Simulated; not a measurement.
# A breaking trace: 1-atom Au bridge, between Au (111) faces with pyramids, part 2 of 7

When does the contact break, and what does it conduct before?

The experiment to be reproduced. Chains of single gold atoms pulled in an STM with a force sensor at low temperature conduct close to 1 G0 and break at 1.5 ± 0.3 nN (Rubio-Bollinger et al., Phys. Rev. Lett. (2001), arXiv:cond-mat/0105277).

DFT PBE, plane waves, PAW; relaxation of a junction, electrodes held but for their tips (the session's first sound run).

So far. Step 2 (Relaxation of the scattering region, displacement 0 Å): The largest force component on a free atom ends at 0.019 eV/Å, under the limit of 0.05. The apex atoms end 5.48 Å apart, and their nearest bridge atoms lie at 2.74 Å (Au–Au) and 2.74 Å (Au–Au).

### Step 3. Transmission, displacement 0 Å

This step: DFT PBE, plane waves, PAW; transmission of a junction between electrodes.

The cell is now read as a scatterer between two semi-infinite leads, named by two sites one period apart. The scattering states in its self-consistent potential are matched to the leads' states at each energy. A mesh across the current samples the surface zone of the faces.

Input file input.yaml:

```yaml
crystal:
  lattice:
    - [8.8246926292, 0.0, 0.0]
    - [4.4123463146, 7.6424079975, 0.0]
    - [0.0, 0.0, 26.5745608592]
  atoms:
    - { symbol: Au, position: [0.722222222, 0.722222222, -2.0e-10] }
    - { symbol: Au, position: [0.722222222, 0.055555556, -2.0e-10] }
    - { symbol: Au, position: [0.722222222, 0.388888889, -2.0e-10] }
    - { symbol: Au, position: [0.055555556, 0.722222222, -2.0e-10] }
    - { symbol: Au, position: [0.0555555555, 0.055555556, -2.0e-10] }
    - { symbol: Au, position: [0.0555555555, 0.388888889, -2.0e-10] }
    - { symbol: Au, position: [0.388888889, 0.722222222, -2.0e-10] }
    - { symbol: Au, position: [0.3888888885, 0.055555556, -2.0e-10] }
    - { symbol: Au, position: [0.388888889, 0.388888889, -2.0e-10] }
    - { symbol: Au, position: [0.8333333335, 0.833333333, 0.0903788073] }
    - { symbol: Au, position: [0.833333333, 0.166666667, 0.0903788073] }
    - { symbol: Au, position: [0.833333333, 0.5, 0.0903788073] }
    - { symbol: Au, position: [0.166666667, 0.833333333, 0.0903788073] }
    - { symbol: Au, position: [0.1666666665, 0.166666667, 0.0903788073] }
    - { symbol: Au, position: [0.166666667, 0.5, 0.0903788073] }
    - { symbol: Au, position: [0.5, 0.833333333, 0.0903788073] }
    - { symbol: Au, position: [0.5, 0.166666667, 0.0903788073] }
    - { symbol: Au, position: [0.5, 0.5, 0.0903788073] }
    - { symbol: Au, position: [0.9444444445, 0.944444444, 0.1807576148] }
    - { symbol: Au, position: [0.944444444, 0.277777778, 0.1807576148] }
    - { symbol: Au, position: [0.9444444445, 0.611111111, 0.1807576148] }
    - { symbol: Au, position: [0.277777778, 0.944444444, 0.1807576148] }
    - { symbol: Au, position: [0.277777778, 0.277777778, 0.1807576148] }
    - { symbol: Au, position: [0.277777778, 0.611111111, 0.1807576148] }
    - { symbol: Au, position: [0.6111111115, 0.944444444, 0.1807576148] }
    - { symbol: Au, position: [0.611111111, 0.277777778, 0.1807576148] }
    - { symbol: Au, position: [0.611111111, 0.611111111, 0.1807576148] }
    - { symbol: Au, position: [0.3911634743, 0.3911553837, 0.2661425282] }
    - { symbol: Au, position: [0.7178436255, 0.3910761401, 0.2661313036] }
    - { symbol: Au, position: [0.3911200151, 0.7177635599, 0.2661372621] }
    - { symbol: Au, position: [0.5007738124, 0.5000110644, 0.3517629255] }
    - { symbol: Au, position: [0.5035541613, 0.5, 0.4548105963] }
    - { symbol: Au, position: [0.5007848768, 0.4999889356, 0.557858267] }
    - { symbol: Au, position: [0.6089197657, 0.6089238599, 0.6434898889] }
    - { symbol: Au, position: [0.282318858, 0.6088446163, 0.6434786644] }
    - { symbol: Au, position: [0.608883575, 0.2822364401, 0.6434839305] }
    - { symbol: Au, position: [0.388888889, 0.388888889, 0.7288635778] }
    - { symbol: Au, position: [0.388888889, 0.722222222, 0.7288635778] }
    - { symbol: Au, position: [0.3888888885, 0.055555556, 0.7288635778] }
    - { symbol: Au, position: [0.722222222, 0.388888889, 0.7288635778] }
    - { symbol: Au, position: [0.722222222, 0.722222222, 0.7288635778] }
    - { symbol: Au, position: [0.722222222, 0.055555556, 0.7288635778] }
    - { symbol: Au, position: [0.0555555555, 0.388888889, 0.7288635778] }
    - { symbol: Au, position: [0.055555556, 0.722222222, 0.7288635778] }
    - { symbol: Au, position: [0.0555555555, 0.055555556, 0.7288635778] }
    - { symbol: Au, position: [0.5, 0.5, 0.8192423853] }
    - { symbol: Au, position: [0.5, 0.833333333, 0.8192423853] }
    - { symbol: Au, position: [0.5, 0.166666667, 0.8192423853] }
    - { symbol: Au, position: [0.833333333, 0.5, 0.8192423853] }
    - { symbol: Au, position: [0.8333333335, 0.833333333, 0.8192423853] }
    - { symbol: Au, position: [0.833333333, 0.166666667, 0.8192423853] }
    - { symbol: Au, position: [0.166666667, 0.5, 0.8192423853] }
    - { symbol: Au, position: [0.166666667, 0.833333333, 0.8192423853] }
    - { symbol: Au, position: [0.1666666665, 0.166666667, 0.8192423853] }
    - { symbol: Au, position: [0.611111111, 0.611111111, 0.9096211928] }
    - { symbol: Au, position: [0.6111111115, 0.944444444, 0.9096211928] }
    - { symbol: Au, position: [0.611111111, 0.277777778, 0.9096211928] }
    - { symbol: Au, position: [0.9444444445, 0.611111111, 0.9096211928] }
    - { symbol: Au, position: [0.9444444445, 0.944444444, 0.9096211928] }
    - { symbol: Au, position: [0.944444444, 0.277777778, 0.9096211928] }
    - { symbol: Au, position: [0.277777778, 0.611111111, 0.9096211928] }
    - { symbol: Au, position: [0.277777778, 0.944444444, 0.9096211928] }
    - { symbol: Au, position: [0.277777778, 0.277777778, 0.9096211928] }
kpoints:
  mp_grid: { grid: [4, 4, 1] }
scf:
  occupations: { method: fermi_dirac, width: 0.1 }
hamiltonian:
  xc: pbe
output:
  transmission:
    leads: [[54, 0]]
    e_range: [-0.42, 0.42]
    de: 0.035
    kmesh: [4, 4]
  write_potential: true
  write_density: true
  volumetric_format: npy
```

Launch:

```console
$ dft run input.yaml --threads 16 --pin off --max-ram 61440MiB --backend cuda --events-out ev --progress --plain --runs-dir out --max-vram 78GiB
```

Numbers of over 12 decimals in the logs are rounded to 6 here.

What it wrote:

```text
[...]
Crystal: 63 atoms, lattice volume = 1792.239 Å³
Basis set: ecut = 420 eV, 35063 PW (Γ)
Bands: 719, of which v1, the nominal top of the filled ones, is band 599 counted from 1 (598 counted from 0)
Symmetry: 2 space group operations
[...]
k-points: 7 of 16 (time reversal used)
[...]
SCF iter   1: F=—  HF=-828397.525220 eV  |F-HF|=—  |Δ(HF+E_count)|=         —  Δρ=4.26e-3  dr2=1.26e1  ethr=1.77e-3  ⟨swp⟩=6.0  Hψ=18974  notcnv=0  defer=453
[...]
SCF iter   9: F=-828397.112149 eV  HF=-828397.112149 eV  |F-HF|=1.92e-8  |Δ(HF+E_count)|=   1.28e-8  Δρ=1.21e-6  dr2=4.22e-8  ethr=8.35e-12  ⟨swp⟩=14.6  Hψ=24179  notcnv=0
SCF 1 converged in 9 iterations: F = -828397.112149 eV  dr2 = 4.22e-8
[...]
transmission: 40 of 400 steps passed
transmission: 90 of 400 steps passed
[...]
transmission: 400 of 400 steps passed
[...]
SCF converged after 9 iterations
[...]
--- Transmission ---
  basis      : 595 plane waves across, 40 finite elements along
  points     : 10, standing for a mesh of 4 x 4
  on the GPU : 10 of these points
  filling    : by the input's occupations and mesh, since the crystals that have channels conduct as metals do. If one of these is a semiconductor, that mesh has misplaced its level
  energies   : 25 from -0.420000 to 0.420000 eV about the Fermi level, 0.035000 eV apart; the leads are filled to 0.000000 eV, and channels, transmission and decay are at 0.000000 eV
  crystal 0  : Au9, at the sites [54, 0], period 2.4018 Å, over 14.41 Å; its Hamiltonian steps by up to 40.8 meV: too much for a lead, lay more layers or, if its atoms are ordered, name the step of that order
    offset         : up to 0.0000 Å between an atom of the period and one for which it stands
    filled         : 1.3 meV over the level at which it is neutral
    channels       : 7.687500e0 a spin
    conductance    : 8.8158e14 S/m² at 300 K; may be off by some 0.0 % by where its bands' edges are placed, 11.6 % from the k-mesh, 0.0 % from the distance to neutral
  junction   : crystal 0 to crystal 0, -0.50 to 23.67 Å
    transmission   : 9.386449e-1 a spin
    conductance    : 1.0754e14 S/m² at 300 K (9.9568e13 on every other point, 1.0698e14 on every other energy)
    error estimate : 0.5 % from the energy spacing and 1.1 % from band edges of the leads and from resonances (wavevectors taken as independent; lower de), 13.2 % from the k-mesh, 7.2 % from the steps of its leads' Hamiltonians or their offsets (lay more layers), 0.0 % from the distance to neutral
    resistance     : 8.1648e-3 Ω µm² beyond half of each lead's own
```

Elapsed: 2.3 min, on 1 × NVIDIA GB200 with 16 threads of Arm Neoverse V2, shared host; peak memory 9.1 GiB; 16 min of CPU time.

This step gave:

| Quantity | Value |
| --- | --- |
| energy at zero smearing | -828396.7309 eV |
| transmission at the energy nearest the Fermi level, one spin | 0.9386 |
| step of the lead's Hamiltonian | 40.8 meV |
| conductance of the junction | 0.9361 G₀ |
| conductance of the bulk lead, a 3×3 cell, mean over the mesh | 7.674 G₀ |
| channels of the bulk lead, one spin, mean over the mesh | 7.688 |

The transmission, one spin by energy, zero at the Fermi level:

energy (eV), transmission, one spin and a bar from the least value:
```
   -0.420      0.923 ########################
   -0.385      0.918 #######################
   -0.350      0.914 #######################
   -0.315      0.911 ######################
   -0.280      0.909 ######################
   -0.245      0.909 ######################
   -0.210      0.914 #######################
   -0.175      0.915 #######################
   -0.140      0.919 #######################
   -0.105      0.923 ########################
   -0.070      0.929 ########################
   -0.035      0.935 #########################
    0.000      0.939 #########################
    0.035      0.942 ##########################
    0.070      0.938 #########################
    0.105      0.932 #########################
    0.140      0.912 ######################
    0.175      0.869 ##################
    0.210      0.707 
    0.245      0.733 ###
    0.280      0.783 ########
    0.315      0.834 ##############
    0.350      0.907 ######################
    0.385      0.957 ###########################
    0.420      0.982 ##############################
```

Open channels of the lead, one spin against energy, zero at the Fermi level:

energy (eV), open channels of the lead, one spin and a bar from the least value:
```
   -0.420       6.56 
   -0.385       6.56 
   -0.350       6.56 
   -0.315       7.31 ####################
   -0.245       7.69 ##############################
   -0.210       7.69 ##############################
   -0.175       7.69 ##############################
   -0.140       7.69 ##############################
   -0.105       7.69 ##############################
   -0.070       7.69 ##############################
   -0.035       7.69 ##############################
    0.000       7.69 ##############################
    0.035       7.69 ##############################
    0.070       7.69 ##############################
    0.105       7.69 ##############################
    0.140       7.69 ##############################
    0.175       7.69 ##############################
    0.210       7.31 ####################
    0.245       7.31 ####################
    0.315       7.06 #############
    0.350       7.31 ####################
    0.385       7.31 ####################
    0.420       7.31 ####################
```

Planar mean of the electrostatic potential energy, less the Fermi level against z:

z (Å), planar mean of the electrostatic potential energy, less the Fermi level (eV) and a bar from the least value:
```
      0.0      -16.2 
      0.5      -10.5 ########
      1.0       -0.1 ######################
      1.5       -1.3 #####################
      2.0      -12.3 #####
      2.5      -16.0 
      3.0       -8.1 ###########
      3.5        0.4 #######################
      4.0       -3.6 ##################
      4.5      -13.7 ####
      5.0      -14.7 ##
      5.5       -5.6 ###############
      6.0        1.8 #########################
      6.5        0.3 #######################
      7.0       -1.7 ####################
      7.5       -0.5 ######################
      8.0        3.3 ###########################
      8.5        4.2 ############################
      9.0        3.3 ###########################
      9.5        3.2 ###########################
     10.0        4.2 ############################
     10.5        5.3 ##############################
     11.0        5.3 ##############################
     11.5        4.3 #############################
     12.0        3.6 ############################
     12.5        3.9 ############################
     13.0        5.0 ##############################
     13.5        5.3 ##############################
     14.0        4.7 #############################
     14.5        3.4 ###########################
     15.0        3.1 ###########################
     15.5        3.9 ############################
     16.0        3.9 ############################
     16.5        0.8 ########################
     17.0       -1.7 ####################
     17.5       -0.7 ######################
     18.0        2.2 ##########################
     18.5       -1.4 #####################
     19.0      -12.9 #####
     19.5      -15.7 #
     20.0       -7.3 ############
     20.5        0.7 ########################
     21.0       -4.0 #################
     21.5      -14.3 ###
     22.0      -14.6 ##
     22.5       -5.0 ################
     23.0        0.4 #######################
     23.5       -6.5 ##############
     24.0      -15.2 #
     24.5      -13.3 ####
     25.0       -3.0 ##################
     25.5        0.5 #######################
     26.0       -8.8 ##########
```

By hand: the program gives 1.0754 × 10^14 S/m² over the cell's cross-section of 67.44 Å² = 6.744 × 10^-19 m², so one cell conducts 7.253 × 10^-5 S. Divided by G0 = 2e²/h = 7.748 × 10^-5 S this is 0.936 G0, a resistance of 13.8 kΩ.

The conductance is 0.936 G₀. The lead's Hamiltonian steps by 40.8 meV, which the program calls too much for a lead. The largest term of the program's error estimate is 13 %, from the k-mesh.

### Step 4. Relaxation of the scattering region, displacement 0.3 Å

This step: DFT PBE, plane waves, PAW; relaxation of a junction, electrodes held but for their tips.

The electrodes are moved to a displacement of 0.3 Å, starting from the last relaxed geometry, with the added length put in thirds behind each tip atom and into one gap between the tips; the free atoms then relax.

The cell differs from the one that the last finished run ended in (c 26.575 → 26.875 Å).

Input file input.yaml:

```yaml
crystal:
  lattice:
    - [8.8246926292, 0.0, 0.0]
    - [4.4123463146, 7.6424079975, 0.0]
    - [0.0, 0.0, 26.8745608592]
  atoms:
    - { symbol: Au, position: [0.722222222, 0.722222222, 0.0] }
    - { symbol: Au, position: [0.722222222, 0.055555556, 0.0] }
    - { symbol: Au, position: [0.722222222, 0.388888889, 0.0] }
    - { symbol: Au, position: [0.055555556, 0.722222222, 0.0] }
    - { symbol: Au, position: [0.055555556, 0.055555556, 0.0] }
    - { symbol: Au, position: [0.055555556, 0.388888889, 0.0] }
    - { symbol: Au, position: [0.388888889, 0.722222222, 0.0] }
    - { symbol: Au, position: [0.388888889, 0.055555556, 0.0] }
    - { symbol: Au, position: [0.388888889, 0.388888889, 0.0] }
    - { symbol: Au, position: [0.833333334, 0.833333333, 0.089369911] }
    - { symbol: Au, position: [0.833333333, 0.166666667, 0.089369911] }
    - { symbol: Au, position: [0.833333333, 0.5, 0.089369911] }
    - { symbol: Au, position: [0.166666667, 0.833333333, 0.089369911] }
    - { symbol: Au, position: [0.166666667, 0.166666667, 0.089369911] }
    - { symbol: Au, position: [0.166666667, 0.5, 0.089369911] }
    - { symbol: Au, position: [0.5, 0.833333333, 0.089369911] }
    - { symbol: Au, position: [0.5, 0.166666667, 0.089369911] }
    - { symbol: Au, position: [0.5, 0.5, 0.089369911] }
    - { symbol: Au, position: [0.944444444, 0.944444444, 0.178739822] }
    - { symbol: Au, position: [0.944444444, 0.277777778, 0.178739822] }
    - { symbol: Au, position: [0.944444444, 0.611111111, 0.178739822] }
    - { symbol: Au, position: [0.277777778, 0.944444444, 0.178739822] }
    - { symbol: Au, position: [0.277777778, 0.277777778, 0.178739822] }
    - { symbol: Au, position: [0.277777778, 0.611111111, 0.178739822] }
    - { symbol: Au, position: [0.611111112, 0.944444444, 0.178739822] }
    - { symbol: Au, position: [0.611111111, 0.277777778, 0.178739822] }
    - { symbol: Au, position: [0.611111111, 0.611111111, 0.178739822] }
    - { symbol: Au, position: [0.391163474, 0.391155384, 0.263171586] }
    - { symbol: Au, position: [0.717843626, 0.39107614, 0.263160487] }
    - { symbol: Au, position: [0.391120015, 0.71776356, 0.263166379] }
    - { symbol: Au, position: [0.500773812, 0.500011064, 0.351557196] }
    - { symbol: Au, position: [0.503554161, 0.5, 0.453454549] }
    - { symbol: Au, position: [0.500784877, 0.499988936, 0.559072892] }
    - { symbol: Au, position: [0.608919766, 0.60892386, 0.647469602] }
    - { symbol: Au, position: [0.282318858, 0.608844616, 0.647458502] }
    - { symbol: Au, position: [0.608883575, 0.28223644, 0.64746371] }
    - { symbol: Au, position: [0.388888889, 0.388888889, 0.731890266] }
    - { symbol: Au, position: [0.388888889, 0.722222222, 0.731890266] }
    - { symbol: Au, position: [0.388888889, 0.055555556, 0.731890266] }
    - { symbol: Au, position: [0.722222222, 0.388888889, 0.731890266] }
    - { symbol: Au, position: [0.722222222, 0.722222222, 0.731890266] }
    - { symbol: Au, position: [0.722222222, 0.055555556, 0.731890266] }
    - { symbol: Au, position: [0.055555556, 0.388888889, 0.731890266] }
    - { symbol: Au, position: [0.055555556, 0.722222222, 0.731890266] }
    - { symbol: Au, position: [0.055555556, 0.055555556, 0.731890266] }
    - { symbol: Au, position: [0.5, 0.5, 0.821260178] }
    - { symbol: Au, position: [0.5, 0.833333333, 0.821260178] }
    - { symbol: Au, position: [0.5, 0.166666667, 0.821260178] }
    - { symbol: Au, position: [0.833333333, 0.5, 0.821260178] }
    - { symbol: Au, position: [0.833333334, 0.833333333, 0.821260178] }
    - { symbol: Au, position: [0.833333333, 0.166666667, 0.821260178] }
    - { symbol: Au, position: [0.166666667, 0.5, 0.821260178] }
    - { symbol: Au, position: [0.166666667, 0.833333333, 0.821260178] }
    - { symbol: Au, position: [0.166666667, 0.166666667, 0.821260178] }
    - { symbol: Au, position: [0.611111111, 0.611111111, 0.910630089] }
    - { symbol: Au, position: [0.611111112, 0.944444444, 0.910630089] }
    - { symbol: Au, position: [0.611111111, 0.277777778, 0.910630089] }
    - { symbol: Au, position: [0.944444444, 0.611111111, 0.910630089] }
    - { symbol: Au, position: [0.944444444, 0.944444444, 0.910630089] }
    - { symbol: Au, position: [0.944444444, 0.277777778, 0.910630089] }
    - { symbol: Au, position: [0.277777778, 0.611111111, 0.910630089] }
    - { symbol: Au, position: [0.277777778, 0.944444444, 0.910630089] }
    - { symbol: Au, position: [0.277777778, 0.277777778, 0.910630089] }
kpoints:
  mp_grid: { grid: [2, 2, 1] }
scf:
  occupations: { method: fermi_dirac, width: 0.1 }
hamiltonian:
  xc: pbe
relax:
  constraints:
    - { sites: [0, 1, 2, 3, 4, 5, 6, 7, 8, 9, 10, 11, 12, 13, 14, 15, 16, 17, 18, 19, 20, 21, 22, 23, 24, 25, 26, 36, 37, 38, 39, 40, 41, 42, 43, 44, 45, 46, 47, 48, 49, 50, 51, 52, 53, 54, 55, 56, 57, 58, 59, 60, 61, 62] }
  f_tol: 0.05
  max_steps: 45
```

What it wrote:

```text
[...]
Crystal: 63 atoms, lattice volume = 1812.471 Å³
Basis set: ecut = 420 eV, 35483 PW (Γ), exchange–correlation on 120×120×360 points (8 copies of the dense FFT grid, shifted against one another)
Bands: 719, of which v1, the nominal top of the filled ones, is band 599 counted from 1 (598 counted from 0)
Symmetry: 1 space group operations
[...]
k-points: 4
[...]
- { symbol: Au, position: [0.722222, 0.388889, 0.0] }
    - { symbol: Au, position: [0.055556, 0.722222, 0.0] }
    - { symbol: Au, position: [0.055556, 0.055555556, 0.0] }
    - { symbol: Au, position: [0.055556, 0.388889, 0.0] }
    - { symbol: Au, position: [0.388889, 0.722222, 0.0] }
    - { symbol: Au, position: [0.388889, 0.055555556, 0.0] }
[...]
- { symbol: Au, position: [0.944444, 0.277778, 0.910630] }
    - { symbol: Au, position: [0.277777778, 0.611111, 0.910630] }
    - { symbol: Au, position: [0.277778, 0.944444, 0.910630] }
    - { symbol: Au, position: [0.277778, 0.277778, 0.910630] }
[key lines of the parts left out:]
SCF converged after 6 iterations
```

The job ended after 6.3 s (1 × NVIDIA GB200 with 16 threads; peak memory 1.7 GiB; 18 s of CPU time).

Relaxation path:

| step | energy less that of the first step (eV) | largest force component (eV/Å) |
| --- | --- | --- |
| 1 | 0.0000 | 0.3906 |
| 2 | -0.0220 | 0.0765 |
| 3 | -0.0246 | 0.0535 |
| 4 | -0.0253 | 0.0028 |

The atoms that moved most (Å):

| atom | dx | dy | dz | length |
| --- | --- | --- | --- | --- |
| Au32 | -0.030 | 0.000 | 0.049 | 0.057 |
| Au31 | -0.006 | 0.000 | -0.036 | 0.037 |
| Au33 | -0.006 | 0.000 | 0.035 | 0.036 |
| Au34 | -0.009 | -0.005 | -0.015 | 0.019 |
| Au29 | -0.009 | 0.005 | 0.015 | 0.019 |
| Au36 | 0.000 | 0.010 | -0.015 | 0.018 |
| Au30 | 0.000 | -0.010 | 0.015 | 0.018 |
| Au35 | 0.009 | -0.005 | -0.015 | 0.018 |

By hand: the energy changes by +0.2894 eV over 0.30 Å, a mean force of 0.965 eV/Å × 1.602 = 1.55 nN, on the relaxations' thin mesh.

The largest force component on a free atom ends at 0.003 eV/Å, under the limit of 0.05. The apex atoms end 5.65 Å apart, and their nearest bridge atoms lie at 2.82 Å (Au–Au) and 2.83 Å (Au–Au).

[end of part 2 of 7]

[Logs are printed without paths, hosts, clocks, repeated set-up lines and the standing remarks that a program may print on its own settings, such as how far it seeks lower states.]

[Hosts, paths, dates, database ids (printed as entryN), source tags and the programs' standing remarks are cut or masked in the printed files.]
